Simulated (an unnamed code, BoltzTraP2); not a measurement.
# Carriers in BN, part 2 of 3

How do electrons and holes move in BN? Find the band edges, their curvature and the transport coefficients against doping.

unnamed code; DFT LDA, scalar-relativistic, plane waves, PAW.

So far, gap on the ground-state mesh (eV): step 2 (a first look on a coarse mesh) 2.59; step 3 (relaxing cell and atoms, k-mesh 10×10×10) 3.32; step 4 (relaxing cell and atoms, k-mesh 12×12×12, smearing width 0.02 eV) 4.00.

### Step 5. Tight relaxation

The runs that follow take small differences, which need a base closer to rest than an ordinary relaxation gives.

The input, input.yaml:

```yaml
crystal:
  lattice:
    - [2.4778433292, 0.002170903, -0.2306844335]
    - [-1.2298412312, 2.1510893291, 0.2306990848]
    - [-0.9241378094, -0.9026872782, 3.2795852819]
  atoms:
    - { symbol: B, position: [0.9911374797, 0.991453138, -0.0060240784] }
    - { symbol: "N", position: [0.6570115203, 0.324430862, 0.9928290784] }
kpoints:
  mp_grid: { grid: [12, 12, 12] }
hamiltonian:
  xc: lda
scf:
  occupations: { method: fixed }
output:
  forces: true
  stress: true
  eigenvalues: true
relax:
  adjacent_minimum: "off"
  f_tol: 0.001
  max_steps: 60
  cell: { stress_tol: 0.01 }
```

On the command line:

```sh
$ dft run input.yaml --threads 2 --pin off --max-ram 5120MiB --backend cpu --events-out ev --progress --plain --runs-dir out
```

Numbers of over 12 decimals in the logs are rounded to 6 here.

The log of the run:

```text
[...]
--- Band table (eV; the first three rows and the last of 476) ---
[...]
--- Relaxed structure (8 steps of the walk, 8 accepted, 4 SCFs on fresh bases) ---
[...]
cell:  # Å, volume = 17.2864 Å³
    - [2.477213, 0.00242912, -0.237707]
    - [-1.229304, 2.150674, 0.237718]
    - [-0.933028, -0.897433, 3.282456]
  atoms:
    - { symbol: B, position: [0.991124, 0.991467, -0.00602329] }
    - { symbol: N, position: [0.657025, 0.324417, 0.992828] }
[key lines of the parts left out:]
SCF converged after 4 iterations
Free energy (F): -526.348074 eV
Fermi energy:    4.866030 eV
P = ⅓ Tr σ = 0.0008 GPa (0.008 kbar)
```

Run time: 43 s. Hardware: 2 threads of Arm Neoverse V2, shared host; peak memory 0.38 GiB; 84 s of CPU time.

Relaxation path:

```
step  energy less that of the first step (eV)  largest force component (eV/Å)  pressure (GPa)  volume (Å³)
   1                                   0.0000                          0.0031           -0.01        17.29
   2                                  -0.0001                          0.0020            0.00        17.27
   3                                  -0.0002                          0.0007            0.00        17.25
   4                                  -0.0002                          0.0045           -0.01        17.26
   5                                  -0.0002                          0.0001            0.00        17.26
  6*                                   0.0000                          0.0001           -0.02        17.26
   7                                   0.0001                          0.0000            0.00        17.27
  8*                                   0.0000                          0.0000            0.01        17.27
   9                                   0.0000                          0.0000            0.00        17.28
 10*                                   0.0000                          0.0000            0.00        17.28
  11                                   0.0000                          0.0000            0.00        17.29
 12*                                   0.0000                          0.0000            0.00        17.29
```

Relaxation steps marked * repeat the geometry before them on a plane-wave basis chosen anew for their cell, so energy and pressure can jump there.

The run keeps the 2 symmetry operations that it works with, so distortions that break them were not tested.

```csv
cell as run,before,after,change
a (Å),2.489,2.489,+0.0 %
b (Å),2.489,2.489,+0.0 %
c (Å),3.525,3.529,+0.1 %
α (°),90.32,90.02,-0.3 %
β (°),110.34,110.63,+0.3 %
volume (Å³/atom),8.65,8.64,-0.0 %
```

The relaxed structure:

```xyz
2
Lattice="2.4772 0.0024 -0.2377 -1.2293 2.1507 0.2377 -0.9330 -0.8974 3.2825" Properties=species:S:1:pos:R:3 pbc="T T T"
B     1.2420    2.1401   -0.0197
N     0.3024   -0.1917    3.1799
```

Numbers from this step:

- pressure: 8.31e-4 GPa
- volume per atom: 8.643 Å³
- gap on the ground-state mesh: 4.033 eV
- direct gap on the ground-state mesh: 4.614 eV

The cell shrank by 0.0 % in volume.

### Step 6. Band mesh and path

A mesh of 10×10×10 points at fixed density shows where the extrema lie and feeds the interpolation.

The input, input.yaml:

```yaml
crystal:
  lattice:
    - [2.477213239, 0.0024291185, -0.2377066007]
    - [-1.2293043113, 2.1506735867, 0.2377178878]
    - [-0.9330284809, -0.89743348, 3.2824564068]
  atoms:
    - { symbol: B, position: [0.9911239995, 0.9914667125, -0.0060232881] }
    - { symbol: "N", position: [0.6570250005, 0.3244172875, 0.9928282881] }
kpoints:
  mp_grid: { grid: [12, 12, 12] }
  band_path:
    path:
      - [[0.0, 0.0, 0.0], [-0.34992456, -0.34992456, 0.34992456]]
      - [[0.34992456, -0.65007544, -0.34992456], [0.5, -0.5, -0.5], [0.0, 0.0, 0.0], [0.5, -0.5, 0.0], [0.30019759, -0.69980241, 0.19980241]]
      - [[-0.30019759, -0.30019759, 0.80019759], [0.0, 0.0, 0.5], [0.0, 0.0, 0.0]]
      - [[0.0, -0.5, 0.5], [0.0, 0.0, 0.0], [0.0, -0.5, 0.0]]
    npoints: 8
hamiltonian:
  xc: lda
scf:
  occupations: { method: gaussian, width: 0.01 }
  n_extra_bands: 8
output:
  eigenvalues: true
  boltztrap: { nscf_kmesh: [10, 10, 10] }
checkpoint:
  read: start.run
  write: ck
  compress: false
  write_wavefunctions: false
  write_every: 100000
```

The log of the run:

```text
[...]
Crystal: 2 atoms, lattice volume = 17.286 Å³
Basis set: ecut = 420 eV, 311 PW (Γ)
Bands: 12, of which v1, the nominal top of the filled ones, is band 4 counted from 1 (3 counted from 0)
Symmetry: 2 space group operations
[...]
k-points: 476 of 1728 (time reversal used)
[...]
SCF iter   6: F=-526.348074 eV  HF=-526.348074 eV  |F-HF|=0.00e0  |Δ(HF+E_count)|=    0.00e0  Δρ=1.37e-10  dr2=8.84e-19  ethr=1.00e-12  ⟨swp⟩=1.0  Hψ=13328  notcnv=0
SCF 1 converged in 6 iterations: F = -526.348074 eV  dr2 = 8.84e-19
[...]
NSCF: frozen V_eff on 76 k-points
[...]
SCF converged after 6 iterations
Free energy (F): -526.348074 eV
[...]
Internal energy: -526.348074 eV  (E = F + TS)
E sigma→0 (E₀):  -526.348074 eV
Fermi energy:    6.882397 eV
[...]
--- Band table (eV; the first three rows and the last of 476) ---
  k-point 0: bands = [-12.8497, 0.8430, 3.6048, 3.6049, 10.0331, 16.6127, 16.6130, 18.0910, ... 4 higher]
  k-point 1: bands = [-12.8258, 0.6243, 3.6023, 3.6023, 10.3942, 16.6055, 16.6058, 18.0815, ... 4 higher]
  k-point 2: bands = [-12.7590, 0.0834, 3.5974, 3.5974, 11.3471, 16.5874, 16.5875, 18.0539, ... 4 higher]
  k-point 475: bands = [-9.4387, -3.9342, 0.6899, 3.5684, 8.8987, 14.9165, 19.1932, 22.8860, ... 4 higher]
```

It took 6.1 s on 2 threads; peak memory 0.38 GiB; 12 s of CPU time.

Electronic bands along the path, in eV, zero at the Fermi level of the run; v1 is the highest filled band, c1 the lowest empty one:

```
     point     v2     v1    c1     c2
         Γ  -3.28  -3.28  3.15   9.73
   halfway  -6.09  -3.98  5.88   6.34
         C  -9.00  -2.18  2.51  10.22
jump to C2  -9.00  -2.18  2.51  10.22
   halfway  -7.32  -2.97  2.21   9.60
        Y2  -6.19  -3.31  2.02   8.03
   halfway  -5.25  -4.96  5.64   7.72
         Γ  -3.28  -3.28  3.15   9.73
   halfway  -4.92  -4.78  5.19   7.75
        M2  -6.11  -2.56  3.24   8.14
   halfway  -7.84  -2.13  3.04   9.68
         D  -8.82  -2.54  2.77  10.26
jump to D2  -8.82  -2.54  2.77  10.26
   halfway  -6.72  -5.54  6.67  10.09
         A  -3.31  -3.31  8.41   9.63
   halfway  -3.29  -3.29  5.74   9.68
         Γ  -3.28  -3.28  3.15   9.73
jump to L2  -6.19  -3.31  2.02   8.03
   halfway  -5.25  -4.96  5.64   7.72
         Γ  -3.28  -3.28  3.15   9.73
   halfway  -4.92  -4.78  5.19   7.74
        V2  -6.11  -2.56  3.23   8.14
```

The electronic bands as a text plot (rows in eV, shown from -9.1 to 6.3 only; labels by their first letter):

```
    6.0 |    +                                  +
    5.4 |               +      ++                     +      ++
    4.7 |   + +        + +    +          +           + +    +  +
    4.1 |  +              +                      +      +
    3.5 |++    +      +    +++   ++++   +         + +    +++    +
    2.8 |       +                    +++
    2.2 |        +++++                             +
    1.5 |
    0.9 |
    0.2 |
   -0.4 |
   -1.0 |
   -1.7 |       *                    **
   -2.3 |      * *                ***  *
   -3.0 |*    *   **       *     *                *       *     *
   -3.6 | *         **    * **          *    ***** *    ** *   *
   -4.2 |  * *        *  **  ** *           *       *  **  ** *
   -4.9 |  **          **      *         * *         **      *
   -5.5 |              ***    * *         **         ***    * **
   -6.2 |    *      ***          ***               **           *
   -6.8 |     *    *                      *
   -7.5 |                           *    *
   -8.1 |      *  *                     *
   -8.7 |       **                   ***
         Γ      C|C Y      Γ      M   D|D     A  Γ|L      Γ     V
```

The path shows an indirect gap of 3.95 eV (valence top between Γ and C, conduction bottom at Y2). The least direct gap is 4.61 eV.

### Step 7. Search between mesh points

An extremum need not lie on a mesh point. Small steps around each candidate give slope and curvature, and a Newton step moves towards the true extremum.

input.yaml, the sections that differ from step 6:

```yaml
kpoints:
  mp_grid: { grid: [12, 12, 12] }
output:
  eigenvalues: true
  eigenstates:
    kpoints:
      - [0.2, 0.4, 0.4]
      - [0.238429845, 0.380929387, 0.385525614]
      - [0.200037684, 0.433364125, 0.386077812]
      - [0.196312377, 0.403687798, 0.450921854]
      - [0.22720065, 0.41010704, 0.37992059]
      - [0.227147357, 0.362923042, 0.399609538]
      - [0.224566461, 0.389122707, 0.425772252]
      - [0.229781547, 0.383907374, 0.353757876]
      [... 49 more points cut here ...]
# crystal, hamiltonian, scf, checkpoint: as in step 6
```

The log of the run:

```text
[...]
Crystal: 2 atoms, lattice volume = 17.286 Å³
Basis set: ecut = 420 eV, 311 PW (Γ)
Bands: 12, of which v1, the nominal top of the filled ones, is band 4 counted from 1 (3 counted from 0)
Symmetry: 2 space group operations
[...]
k-points: 476 of 1728 (time reversal used)
[...]
SCF iter   6: F=-526.348074 eV  HF=-526.348074 eV  |F-HF|=0.00e0  |Δ(HF+E_count)|=    0.00e0  Δρ=1.37e-10  dr2=8.84e-19  ethr=1.00e-12  ⟨swp⟩=1.0  Hψ=13328  notcnv=0
SCF 1 converged in 6 iterations: F = -526.348074 eV  dr2 = 8.84e-19
[...]
SCF converged after 6 iterations
Free energy (F): -526.348074 eV
[...]
Internal energy: -526.348074 eV  (E = F + TS)
E sigma→0 (E₀):  -526.348074 eV
Fermi energy:    6.882397 eV
[...]
--- Band table (eV; the first three rows and the last of 476) ---
  k-point 0: bands = [-12.8497, 0.8430, 3.6048, 3.6049, 10.0331, 16.6127, 16.6130, 18.0910, ... 4 higher]
  k-point 1: bands = [-12.8258, 0.6243, 3.6023, 3.6023, 10.3942, 16.6055, 16.6058, 18.0815, ... 4 higher]
  k-point 2: bands = [-12.7590, 0.0834, 3.5974, 3.5974, 11.3471, 16.5874, 16.5875, 18.0539, ... 4 higher]
  k-point 475: bands = [-9.4387, -3.9342, 0.6899, 3.5684, 8.8987, 14.9165, 19.1932, 22.8860, ... 4 higher]
```

The job ended after 4.8 s (2 threads; peak memory 0.38 GiB; 9.3 s of CPU time).

### Step 8. Locating the extrema

input.yaml, the sections that differ from step 7:

```yaml
output:
  eigenvalues: true
  eigenstates:
    kpoints:
      - [0.142090426, 0.428968989, 0.428914534]
      - [0.154900374, 0.422612118, 0.424089739]
      - [0.142102987, 0.440090364, 0.424273805]
      - [0.140861218, 0.430198255, 0.445888485]
      - [0.151157309, 0.432338002, 0.422221398]
      - [0.151139545, 0.416610003, 0.42878438]
      - [0.150279246, 0.425343225, 0.437505285]
      - [0.152017608, 0.42360478, 0.413500493]
      [... 49 more points cut here ...]
# crystal, kpoints, hamiltonian, scf, checkpoint: as in step 7
```

The log of the run:

```text
[...]
Crystal: 2 atoms, lattice volume = 17.286 Å³
Basis set: ecut = 420 eV, 311 PW (Γ)
Bands: 12, of which v1, the nominal top of the filled ones, is band 4 counted from 1 (3 counted from 0)
Symmetry: 2 space group operations
[...]
k-points: 476 of 1728 (time reversal used)
[...]
Fermi energy:    6.882397 eV
[...]
--- Band table (eV; the first three rows and the last of 476) ---
  k-point 0: bands = [-12.8497, 0.8430, 3.6048, 3.6049, 10.0331, 16.6127, 16.6130, 18.0910, ... 4 higher]
  k-point 1: bands = [-12.8258, 0.6243, 3.6023, 3.6023, 10.3942, 16.6055, 16.6058, 18.0815, ... 4 higher]
  k-point 2: bands = [-12.7590, 0.0834, 3.5974, 3.5974, 11.3471, 16.5874, 16.5875, 18.0539, ... 4 higher]
  k-point 475: bands = [-9.4387, -3.9342, 0.6899, 3.5684, 8.8987, 14.9165, 19.1932, 22.8860, ... 4 higher]
[key lines of the parts left out:]
SCF converged after 6 iterations
Free energy (F): -526.348074 eV
```

It took 4.8 s on 2 threads; peak memory 0.38 GiB; 9.3 s of CPU time.

### Step 9. Effective masses

Central differences along 13 directions give the curvature at each extremum. Two step lengths are used, which the caption names.

input.yaml, the sections that differ from step 8:

```yaml
output:
  eigenvalues: true
  eigenstates:
    kpoints:
      - [-0.5, -0.5, -0.5]
      - [-0.496845914, -0.501565199, -0.501187969]
      - [-0.499996907, -0.497261677, -0.501142648]
      - [-0.500302657, -0.499697328, -0.495820647]
      - [-0.497767538, -0.499170476, -0.501647995]
      - [-0.497771911, -0.503043049, -0.500032047]
      - [-0.497983736, -0.500892741, -0.497884772]
      - [-0.497555713, -0.501320784, -0.50379527]
      [... 257 more points cut here ...]
# crystal, kpoints, hamiltonian, scf, checkpoint: as in step 8
```

The log of the run:

```text
[...]
Crystal: 2 atoms, lattice volume = 17.286 Å³
Basis set: ecut = 420 eV, 311 PW (Γ)
Bands: 12, of which v1, the nominal top of the filled ones, is band 4 counted from 1 (3 counted from 0)
Symmetry: 2 space group operations
[...]
k-points: 476 of 1728 (time reversal used)
[...]
SCF iter   6: F=-526.348074 eV  HF=-526.348074 eV  |F-HF|=0.00e0  |Δ(HF+E_count)|=    0.00e0  Δρ=1.37e-10  dr2=8.84e-19  ethr=1.00e-12  ⟨swp⟩=1.0  Hψ=13328  notcnv=0
SCF 1 converged in 6 iterations: F = -526.348074 eV  dr2 = 8.84e-19
[...]
SCF converged after 6 iterations
Free energy (F): -526.348074 eV
[...]
Internal energy: -526.348074 eV  (E = F + TS)
E sigma→0 (E₀):  -526.348074 eV
Fermi energy:    6.882397 eV
[...]
--- Band table (eV; the first three rows and the last of 476) ---
  k-point 0: bands = [-12.8497, 0.8430, 3.6048, 3.6049, 10.0331, 16.6127, 16.6130, 18.0910, ... 4 higher]
  k-point 1: bands = [-12.8258, 0.6243, 3.6023, 3.6023, 10.3942, 16.6055, 16.6058, 18.0815, ... 4 higher]
  k-point 2: bands = [-12.7590, 0.0834, 3.5974, 3.5974, 11.3471, 16.5874, 16.5875, 18.0539, ... 4 higher]
  k-point 475: bands = [-9.4387, -3.9342, 0.6899, 3.5684, 8.8987, 14.9165, 19.1932, 22.8860, ... 4 higher]
```

It took 5.9 s on 2 threads; peak memory 0.38 GiB.

This step gave:

| Quantity | Value |
| --- | --- |
| gap | 3.953 eV |
| least direct gap at the extrema | 4.687 eV |

Principal masses from central differences at 0.008 and 0.03 1/Å; none where several bands meet, where no mass tensor could be fitted or where the gap at the point is too small for a parabola. Band extrema:

```csv
band,point,k1,k2,k3,valleys in the zone,degeneracy,E - E_VBM (eV),direct gap there (eV),m1 (m_e),m2 (m_e),m3 (m_e),DOS mass of one valley (m_e),conductivity mass (m_e),non-parabolicity (1/eV)
conduction,Y_2,-0.5,-0.5,-0.5,1,1,3.953,5.33,0.228,0.983,2.34,0.807,0.515,-
conduction,L_2,0,-0.5,-0.5,2,1,3.955,5.332,0.209,0.899,2.62,0.789,0.477,-
conduction,"(0.12,-0.56,0.44)",0.1228,0.4386,0.4386,4,1,4.091,5.232,0.233,1.05,4.76,1.05,0.549,-
valence,"(0.31,-0.61,0)",0.3075,0.3865,0.0026,4,1,0,4.688,0.596,0.615,28.1,2.18,0.898,-
valence,"(0.31,0.31,-0.31)",0.3067,0.3067,-0.3067,2,1,-9.00e-4,4.687,0.595,0.61,43.5,2.51,0.898,-
```

Cartesian directions of the cell. Directional masses, by row:

| band | point | branch from the edge | offset from the edge (eV) | m along 100 (m_e) | m along 010 (m_e) | m along 001 (m_e) | m along 110 (m_e) | m along 101 (m_e) | m along 011 (m_e) | m along 111 (m_e) |
| --- | --- | --- | --- | --- | --- | --- | --- | --- | --- | --- |
| conduction | Y_2 | 1 | 0 | 0.298 | 0.705 | 0.885 | 1.54 | 0.411 | 0.953 | 1.07 |
| conduction | L_2 | 1 | 0 | 2.45 | 0.224 | 0.721 | 0.408 | 1.01 | 0.251 | 0.353 |
| conduction | (0.12,-0.56,0.44) | 1 | 0 | 5.17 | 0.245 | 0.815 | 0.449 | 1.24 | 0.296 | 0.392 |
| valence | (0.31,-0.61,0) | 1 | 0 | 0.708 | 0.625 | 3.12 | 0.688 | 3.68 | 1.27 | 1.81 |
| valence | (0.31,0.31,-0.31) | 1 | 0 | 0.628 | 0.615 | 8.35 | 0.609 | 0.838 | 1.48 | 0.818 |

The refined gap is 3.953 eV, 80 meV under the value on the ground-state mesh, which misses an extremum.

(Part 2 of 3 ends here.)

[Launcher and loader lines and one remark on files are left out of these logs.]

[Logs are printed without paths, hosts, clocks, repeated set-up lines and the standing remarks that a program may print on its own settings, such as how far it seeks lower states.]

[Hosts, paths, dates, database ids (printed as entryN), source tags and the programs' standing remarks are cut or masked in the printed files.]
